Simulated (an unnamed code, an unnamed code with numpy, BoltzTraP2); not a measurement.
## Strain and the band edges of ZnS

Wanted: volume and shear deformation potentials of ZnS, with elastic constants from the same runs.

Main program and level: unnamed code; DFT PBEsol, scalar-relativistic, plane waves, PAW.

**Measured values to reproduce.**

“Electronic, vibrational, and thermodynamic properties of ZnS (zincblende and rocksalt structure)” (2009, arxiv:0911.5022) quotes from earlier work for ZnS, zincblende (literature value, sample not described, 19 K): band gap (direct gap E0 at Gamma) 3.85 eV [literature value at 19 K; includes electron-phonon renormalization, which the paper puts …].

Most raw output is cut from this account.

The database entry behind the starting cell differs from later determinations by our own check (about 0.1 % short), so it need not match the best structure at ambient conditions.

## (1) Starting point

The structure is cubic, space group F-43m (No. 216). Conventional cell: a = 5.404 Å, b = 5.404 Å, c = 5.404 Å, α = 90.00°, β = 90.00°, γ = 90.00°. Nearest to Zn lie 4 S at 2.34 Å. Nearest to S lie 4 Zn at 2.34 Å. Farther neighbours and most contacts between anions are not listed.

## (2) Run at the given cell

The cell keeps its given size, so that the results do not carry the functional's error in volume. Symmetry or small forces leave the ions in place.

input.yaml reads:

```yaml
crystal:
  lattice:
    - [0.0, 2.702, 2.702]
    - [2.702, 0.0, 2.702]
    - [2.702, 2.702, 0.0]
  atoms:
    - { symbol: Zn, position: [0.75, 0.75, 0.75] }
    - { symbol: S, position: [0.0, 0.0, 0.0] }
kpoints:
  mp_grid: { grid: [10, 10, 10] }
hamiltonian:
  xc: pbesol
scf:
  occupations: { method: gaussian, width: 0.02 }
output:
  forces: true
  stress: true
  eigenvalues: true
  populations: true
```

Launch:

```sh
$ dft run input.yaml --threads 4 --pin off --max-ram 9216MiB --backend cpu --events-out ev --progress --plain --runs-dir out
```

Elapsed: 0.93 s, on 4 threads of Intel Xeon Platinum 8375C at 2.90GHz (Ice Lake), shared host; peak memory 0.39 GiB; 2.9 s of CPU time.

Numbers from this step:

| Property | Result |
| --- | --- |
| free energy | -4167.4340 eV |
| pressure | -1.973 GPa |
| energy per atom | -2083.7170 eV |
| volume per atom | 19.73 Å³ |
| VBM k | 0, 0, 0 |
| CBM k | 0, 0, 0 |
| gap on the ground-state mesh | 1.972 eV |
| direct gap on the ground-state mesh | 1.972 eV |

At this level the gap is 1.97 eV on the k-mesh of the self-consistent run, which can miss the band edges.

## (3) Curvature at the band edges

Central differences along 13 directions give the curvature at each extremum. Two step lengths are used, which the caption names.

input.yaml, the sections that differ from step 2:

```yaml
scf:
  occupations: { method: gaussian, width: 0.01 }
  n_extra_bands: 8
output:
  eigenvalues: true
  eigenstates:
    kpoints:
      - [0.0, 0.0, 0.0]
      - [0.0, 0.003440293, 0.003440293]
      - [0.003440293, 0.0, 0.003440293]
      - [0.003440293, 0.003440293, 0.0]
      - [0.002432655, 0.002432655, 0.004865309]
      - [-0.002432655, 0.002432655, 0.0]
      - [0.002432655, 0.004865309, 0.002432655]
      - [-0.002432655, 0.0, 0.002432655]
      [... 98 more points cut here ...]
checkpoint:
  read: start.run
  write: ck
  compress: false
  write_wavefunctions: false
  write_every: 100000
# crystal, kpoints, hamiltonian: as in step 2
```

The job ended after 1.6 s (4 threads; peak memory 0.38 GiB; 5.3 s of CPU time).

Numbers from this step:

```yaml
gap: 1.972 eV
least_direct_gap_at_the_extrema: 1.972 eV
```

Principal masses from central differences at 0.008 and 0.03 1/Å; none where several bands meet, where no mass tensor could be fitted or where the gap at the point is too small for a parabola. Band extrema:

```
      band  point  k1  k2  k3  valleys in the zone  degeneracy  E - E_VBM (eV)  direct gap there (eV)  m1 (m_e)  m2 (m_e)  m3 (m_e)  DOS mass of one valley (m_e)  conductivity mass (m_e)  non-parabolicity (1/eV)
conduction      Γ   0   0   0                    1           1           1.972                  1.972     0.162     0.162     0.162                         0.162                    0.162                        -
   valence      Γ   0   0   0                    1           3               0                  1.972         -         -         -                             -                        -                        -
```

The refined gap is 1.972 eV, within a few meV of the value on the ground-state mesh. The valence top is threefold here, which spin–orbit coupling would split.

## (4) Strained cell: uniform, +0.5 %

Uniform scaling of the cell gives the volume potentials and the stiffness against it.

The cell differs from the one that the last finished run ended in (a 3.821 → 3.840 Å, b 3.821 → 3.840 Å, c 3.821 → 3.840 Å).

input.yaml reads:

```yaml
crystal:
  lattice:
    - [0.0, 2.71551, 2.71551]
    - [2.71551, 0.0, 2.71551]
    - [2.71551, 2.71551, 0.0]
  atoms:
    - { symbol: Zn, position: [0.75, 0.75, 0.75] }
    - { symbol: S, position: [0.0, 0.0, 0.0] }
kpoints:
  mp_grid: { grid: [8, 8, 8] }
hamiltonian:
  xc: pbesol
scf:
  occupations: { method: gaussian, width: 0.01 }
  n_extra_bands: 8
output:
  forces: true
  stress: true
  eigenvalues: true
  eigenstates: { kpoints: [[0.0, 0.0, 0.0], [0.0, 0.0, 0.0]] }
  write_potential: true
  volumetric_format: npy
```

Wall time 0.79 s (4 threads); peak memory 0.38 GiB.

From the run's Fermi level; bands 1 to 9 are filled. Levels at the listed points:

```
k1  k2  k3  band 7 (eV)  band 8 (eV)  band 9 (eV)  band 10 (eV)  band 11 (eV)  band 12 (eV)
 0   0   0      -0.9545      -0.9545      -0.9545        0.9544          5.33          5.33
 0   0   0      -0.9545      -0.9545      -0.9545        0.9544          5.33          5.33
```

The pressure is -2.98 GPa.

The run ends at a pressure of -2.98 GPa.

## (5) Strained cell: uniform, -0.5 %

The opposite sign, so that central differences cancel the even orders.

The cell differs from the one that the last finished run ended in (a 3.840 → 3.802 Å, b 3.840 → 3.802 Å, c 3.840 → 3.802 Å).

Edit input.yaml of step 4 so:

```diff
@@ -2,5 +2,5 @@
   lattice:
-    - [0.0, 2.71551, 2.71551]
-    - [2.71551, 0.0, 2.71551]
-    - [2.71551, 2.71551, 0.0]
+    - [0.0, 2.68849, 2.68849]
+    - [2.68849, 0.0, 2.68849]
+    - [2.68849, 2.68849, 0.0]
   atoms:
```

Wall time 0.77 s (4 threads); peak memory 0.38 GiB; 2.2 s of CPU time.

From the run's Fermi level; bands 1 to 9 are filled. Levels at the listed points:

```
k1  k2  k3  band 7 (eV)  band 8 (eV)  band 9 (eV)  band 10 (eV)  band 11 (eV)  band 12 (eV)
 0   0   0       -1.018       -1.018       -1.018         1.018         5.244         5.244
 0   0   0       -1.018       -1.018       -1.018         1.018         5.244         5.244
```

The pressure is -0.88 GPa.

The run ends at a pressure of -0.88 GPa.

## (6) Strained cell: along z, +0.5 %

A stretch along z lowers the symmetry: it can split degenerate edges and shift valleys on the z axis against those on x and y.

The cell differs from the one that the last finished run ended in (a 3.802 → 3.831 Å, b 3.802 → 3.831 Å, c 3.802 → 3.821 Å).

Edit input.yaml of step 5 so:

```diff
@@ -2,5 +2,5 @@
   lattice:
-    - [0.0, 2.68849, 2.68849]
-    - [2.68849, 0.0, 2.68849]
-    - [2.68849, 2.68849, 0.0]
+    - [0.0, 2.702, 2.71551]
+    - [2.702, 0.0, 2.71551]
+    - [2.702, 2.702, 0.0]
   atoms:
```

The job ended after 1.2 s (4 threads; peak memory 0.41 GiB).

From the run's Fermi level; bands 1 to 9 are filled. Levels at the listed points:

```
k1  k2  k3  band 7 (eV)  band 8 (eV)  band 9 (eV)  band 10 (eV)  band 11 (eV)  band 12 (eV)
 0   0   0      -0.9904      -0.9725      -0.9725        0.9725         5.299         5.299
 0   0   0      -0.9904      -0.9725      -0.9725        0.9725         5.299         5.299
```

The run ends at a pressure of -2.32 GPa.

## (7) Strained cell: along z, -0.5 %

The same strain reversed: the difference of the two runs gives the linear term.

The cell differs from the one that the last finished run ended in (a 3.831 → 3.812 Å, b 3.831 → 3.812 Å, γ 59.8 → 60.2°).

Edit input.yaml of step 6 so:

```diff
@@ -2,4 +2,4 @@
   lattice:
-    - [0.0, 2.702, 2.71551]
-    - [2.702, 0.0, 2.71551]
+    - [0.0, 2.702, 2.68849]
+    - [2.702, 0.0, 2.68849]
     - [2.702, 2.702, 0.0]
```

Wall time 1.1 s (4 threads); peak memory 0.41 GiB.

From the run's Fermi level; bands 1 to 9 are filled. Levels at the listed points:

```
k1  k2  k3  band 7 (eV)  band 8 (eV)  band 9 (eV)  band 10 (eV)  band 11 (eV)  band 12 (eV)
 0   0   0       -1.008       -1.008      -0.9908        0.9908         5.267         5.267
 0   0   0       -1.008       -1.008      -0.9908        0.9908         5.267         5.267
```

The run ends at a pressure of -1.62 GPa.

## (8) Strained cell: shear along [111], +0.5 %

A shear along [111] gives the trigonal potential and C44. The ions follow it, since the sublattices can shift against each other.

The cell differs from the one that the last finished run ended in (a 3.812 → 3.840 Å, b 3.812 → 3.840 Å, c 3.821 → 3.840 Å, α 59.9 → 59.3°, β 59.9 → 59.3°, γ 60.2 → 59.3°).

input.yaml, the sections that differ from step 7:

```yaml
crystal:
  lattice:
    - [0.02702, 2.71551, 2.71551]
    - [2.71551, 0.02702, 2.71551]
    - [2.71551, 2.71551, 0.02702]
  atoms:
    - { symbol: Zn, position: [0.75, 0.75, 0.75] }
    - { symbol: S, position: [0.0, 0.0, 0.0] }
relax:
  adjacent_minimum: "off"
  f_tol: 0.002
  max_steps: 30
# kpoints, hamiltonian, scf, output: as in step 7
```

The job ended after 3.7 s (4 threads; peak memory 0.45 GiB; 13 s of CPU time).

From the run's Fermi level; bands 1 to 9 are filled. Levels at the listed points:

```
k1  k2  k3  band 7 (eV)  band 8 (eV)  band 9 (eV)  band 10 (eV)  band 11 (eV)  band 12 (eV)
 0   0   0       -1.052      -0.9706      -0.9706        0.9706         5.152         5.343
 0   0   0       -1.052      -0.9706      -0.9706        0.9706         5.152         5.343
```

The relaxation ends 0.3 meV an atom lower, with a largest force component of 0.0011 eV/Å.

## (9) Strained cell: shear along [111], -0.5 %

The cell differs from the one that the last finished run ended in (a 3.840 → 3.802 Å, b 3.840 → 3.802 Å, c 3.840 → 3.802 Å, α 59.3 → 60.7°, β 59.3 → 60.7°, γ 59.3 → 60.7°).

Edit input.yaml of step 8 so:

```diff
@@ -2,5 +2,5 @@
   lattice:
-    - [0.02702, 2.71551, 2.71551]
-    - [2.71551, 0.02702, 2.71551]
-    - [2.71551, 2.71551, 0.02702]
+    - [-0.02702, 2.68849, 2.68849]
+    - [2.68849, -0.02702, 2.68849]
+    - [2.68849, 2.68849, -0.02702]
   atoms:
```

Elapsed: 3.3 s, on 4 threads; peak memory 0.45 GiB; 12 s of CPU time.

From the run's Fermi level; bands 1 to 9 are filled. Levels at the listed points:

```
k1  k2  k3  band 7 (eV)  band 8 (eV)  band 9 (eV)  band 10 (eV)  band 11 (eV)  band 12 (eV)
 0   0   0       -1.034       -1.034      -0.9594        0.9594           5.2           5.2
 0   0   0       -1.034       -1.034      -0.9594        0.9594           5.2           5.2
```

The relaxation ends 0.4 meV an atom lower, with a largest force component of 0.0012 eV/Å.

## (10) Deformation potentials

Levels of different cells share no zero. Differences between bands need none; single edges are taken against the potential at the nuclei.

This step: DFT PBEsol, scalar-relativistic, plane waves, PAW (unnamed code with numpy post-processing).

This step gave:

* bulk modulus: 70.1 GPa
* conduction volume potential: -7.292 eV, from the electrostatic potential at the nuclei
* valence volume potential: -3.048 eV, from the electrostatic potential at the nuclei
* C11: 98.9 GPa
* C12: 55.7 GPa
* C44: 47.8 GPa
* shear deformation potential b: -1.187 eV (Bir-Pikus, valence band at Γ)
* shear deformation potential d: -2.999 eV (Bir-Pikus, valence band at Γ)
* effective acoustic potentials: 7.29, 5.32 eV, electrons and holes, as the scattering model takes them: the volume part, with a shear part where a uniaxial potential or b and d were obtained; below cubic symmetry the r.m.s. over the strain directions that were run, each counted once
* volume deformation potential of the gap: -4.244 eV, dE_gap/dlnV
* pressure coefficient of the gap: 60.5 meV/GPa

Central differences at +-0.005; hydro per unit volume strain; trig: xy = yz = xz; mean over a degenerate set; potential at the nuclei: smooth potential under a Gaussian of 0.2 Å, mean over atoms; neither reference gives absolute potentials. Deformation, by row:

```
strain        band  point  kx (Å⁻¹)  ky (Å⁻¹)  kz (Å⁻¹)  dE/d(strain), from the electrostatic potential at the nuclei (eV)  the same from the deepest semicore band (eV)  lowest branch less the mean (eV)  highest branch less the mean (eV)
 hydro  conduction      Γ         0         0         0                                                             -7.292                                             -                                 -                                  -
 hydro     valence      Γ         0         0         0                                                             -3.048                                             -                                 0                                  0
    zz  conduction      Γ         0         0         0                                                             -7.298                                             -                                 -                                  -
    zz     valence      Γ         0         0         0                                                             -3.054                                             -                            -2.375                              1.187
  trig  conduction      Γ         0         0         0                                                             -0.033                                             -                                 -                                  -
  trig     valence      Γ         0         0         0                                                              0.002                                             -                            -10.39                              5.194
```

One per cent more volume, by uniform scaling, moves the gap of 1.97 eV by -42 meV.

## (11) Results

```json
{"bulk modulus": "70.1 GPa", "conduction volume potential": "-7.292 eV, from the electrostatic potential at the nuclei", "valence volume potential": "-3.048 eV, from the electrostatic potential at the nuclei", "C11": "98.9 GPa", "C12": "55.7 GPa", "C44": "47.8 GPa", "shear deformation potential b": "-1.187 eV (Bir-Pikus, valence band at Γ)", "shear deformation potential d": "-2.999 eV (Bir-Pikus, valence band at Γ)", "effective acoustic potentials": "7.29, 5.32 eV, electrons and holes, as the scattering model takes them: the volume part, with a shear part where a uniaxial potential or b and d were obtained; below cubic symmetry the r.m.s. over the strain directions that were run, each counted once", "volume deformation potential of the gap": "-4.244 eV, dE_gap/dlnV", "pressure coefficient of the gap": "60.5 meV/GPa"}
```

The gap changes by -4.24 eV per unit of uniform volume strain, and by 60 meV per GPa of hydrostatic pressure. Uniform shrinking of the cell opens the gap. Differences between bands need no reference. Shifts of a single edge depend on the reference, and the one used here is not absolute. The cell is held at the given size, where this functional leaves a pressure of -2.0 GPa; gaps, masses and elastic constants belong to that cell. Without spin–orbit coupling the valence top is threefold; the coupling would split off one band and change the heavy-hole masses.

Computed beside measured:

| quantity | measured | PBEsol |
| --- | --- | --- |
| band gap (direct gap) (eV) | 3.85 | 1.97 (-1.88 eV) |

Measured values from arxiv:0911.5022 (2009).

How well it matches: The band gap is off by -1.88 eV: a clear miss. Local and semilocal functionals usually give gaps below the measured ones. Zero-point and thermal motion shift the measured gap. No cell relaxation is part of this session.

[Launcher and loader lines and one remark on files are left out of these logs.]

[Logs are printed without paths, hosts, clocks, repeated set-up lines and the standing remarks that a program may print on its own settings, such as how far it seeks lower states.]

[Hosts, paths, dates, database ids (printed as entryN), source tags and the programs' standing remarks are cut or masked in the printed files.]
